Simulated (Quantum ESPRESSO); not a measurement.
# Cu K edge and coordination

How does the coordination of the absorber show at the Cu K edge?

Each spectrum comes from a core-hole supercell calculation (Quantum ESPRESSO XSpectra, LDA, excited-electron core hole (neutral cell), supercells with 5.6 to 6.0 Å between holes, Lorentzian half width 0.78 eV up to 4 eV, rising linearly to 1.75 eV at 25 eV (folded afterwards from narrower runs)). Logs are left out.

## (1) The absorbers

| crystal | absorber's surroundings | own zero (eV) | rising edge (eV) | first and strongest maxima up to 30 eV above its own zero, eV (height) |
| --- | --- | --- | --- | --- |
| Cu2S (Fm-3m) | 4 S at 2.40 Å (tetrahedral, site symmetry -43m) | 8966.5 | 8968.1 | 3.2 eV (1.10), 12.6 eV (1.30), 20.7 eV (1.08) and 25.0 eV (1.14) |
| CuS (Fm-3m) | 6 S at 2.44 Å (octahedral, site symmetry m-3m) | 8965.3 | 8969.1 | 7.2 eV (1.36), 13.8 eV (1.34), 17.0 eV (1.36) and 28.2 eV (1.26) |

The rising edge is the photon energy at which the scaled intensity last rises through 0.6 before the main maximum (total-energy differences, less 29.8 eV, the free-atom term for the hole's spin); it carries a common error. In the free atom LDA prices this hole about 18 eV below PBE, which is itself good to a few eV.

## (2) The spectra

Energy from 8965.3 eV, the lowest zero; each curve has a mean of 1 over its first 20 eV:

```
E (eV)  Cu2S   CuS
 -2.00  0.07  0.07
 -1.25  0.09  0.09
 -0.50  0.11  0.12
  0.25  0.15  0.16
  1.00  0.24  0.18
  1.75  0.41  0.22
  2.50  0.57  0.31
  3.25  0.70  0.46
  4.00  1.00  0.69
  4.75  1.05  0.93
  5.50  0.87  1.12
  6.25  0.83  1.26
  7.00  0.86  1.35
  7.75  0.97  1.30
  8.50  0.98  1.20
  9.25  0.97  1.11
 10.00  1.06  1.01
 10.75  1.16  0.97
 11.50  1.23  0.98
 12.25  1.26  1.10
 13.00  1.28  1.26
 13.75  1.30  1.34
 14.50  1.29  1.31
 15.25  1.26  1.29
 16.00  1.22  1.32
 16.75  1.13  1.36
 17.50  1.02  1.33
 18.25  0.96  1.21
 19.00  0.93  1.11
 19.75  0.93  1.05
 20.50  0.98  1.00
 21.25  1.05  1.00
 22.00  1.08  1.06
 22.75  1.05  1.13
 23.50  1.04  1.17
 24.25  1.06  1.21
 25.00  1.09  1.22
 25.75  1.13  1.22
 26.50  1.13  1.22
 27.25  1.09  1.24
 28.00  1.05  1.26
 28.75  1.01  1.25
 29.50  0.98  1.18
 30.25  0.95  1.08
 31.00  0.95  0.96
 31.75  0.95  0.88
```

## (3) Reading

After the best relative shift (up to 4 eV allowed) the shapes differ by 14 % r.m.s. (of the curve's own r.m.s. level). Between 0 and 30 eV on the axis shown, they part most near 6.8 eV, where CuS (Fm-3m) is higher by 0.5. The rising edges span 1.0 eV, lowest for Cu2S (Fm-3m). A K edge sees empty p states on the absorber.

 Lifetime broadening is put in by hand, and intensities beyond about 20 eV depend on it. An odd electron count makes a spin-paired run metallic (right for a metal, not for a magnetic or distorted insulator) in CuS (Fm-3m). All cells keep the holes under 6.5 Å apart, so shapes are probably not fully converged. The structures are entries of the Materials Project (computed), used as given.

Measured cost of this study's runs, whether or not they are used above (LDA), on shared hosts:

| program | run | formula | atoms | k-mesh | cutoff | core hole | hardware | wall time |
| --- | --- | --- | --- | --- | --- | --- | --- | --- |
| Quantum ESPRESSO's pw.x | SCF | CuS | 2 | 9×9×9 | 61 Ry | – | 4 MPI ranks of AMD EPYC 7R13 (Zen 3) | 3.8 s |
| Quantum ESPRESSO's pw.x | SCF | CuS | 12 | 5×5×5 | 61 Ry | – | 4 MPI ranks of AMD EPYC 7R13 (Zen 3) | 1.7 min |
| Quantum ESPRESSO's ld1.x | pseudopotential | CuS | 12 | – | – | XCH | 1 thread of AMD EPYC 7R13 (Zen 3) | 0.88 s |
| Quantum ESPRESSO's pw.x | SCF | CuS | 12 | 5×5×5 | 61 Ry | XCH | 4 MPI ranks of AMD EPYC 7R13 (Zen 3) | 1.8 min |
| Quantum ESPRESSO's xspectra.x | absorption spectrum | CuS | 12 | 4×5×5 | 61 Ry | XCH | 4 MPI ranks of AMD EPYC 7R13 (Zen 3) | 3.5 min |
| Quantum ESPRESSO's pw.x | SCF | Cu2S | 3 | 8×8×8 | 61 Ry | – | 4 MPI ranks of Arm Neoverse V1 | 8.9 s |
| Quantum ESPRESSO's pw.x | SCF | Cu2S | 12 | 5×5×5 | 61 Ry | – | 4 MPI ranks of Arm Neoverse V1 | 59 s |
| Quantum ESPRESSO's ld1.x | pseudopotential | Cu2S | 12 | – | – | XCH | 1 thread of Arm Neoverse V1 | 0.73 s |
| Quantum ESPRESSO's pw.x | SCF | Cu2S | 12 | 5×5×5 | 61 Ry | XCH | 4 MPI ranks of Arm Neoverse V1 | 69 s |
| Quantum ESPRESSO's xspectra.x | absorption spectrum | Cu2S | 12 | 4×4×4 | 61 Ry | XCH | 4 MPI ranks of Arm Neoverse V1 | 99 s |

Each time is that of one step. Some steps read the files of earlier runs, which need not all be listed here.

[Logs are printed without paths, hosts, clocks, repeated set-up lines and the standing remarks that a program may print on its own settings, such as how far it seeks lower states.]

[Hosts, paths, dates, database ids (printed as entryN), source tags and the programs' standing remarks are cut or masked in the printed files.]

[This study's Quantum ESPRESSO runs used version 7.5.]
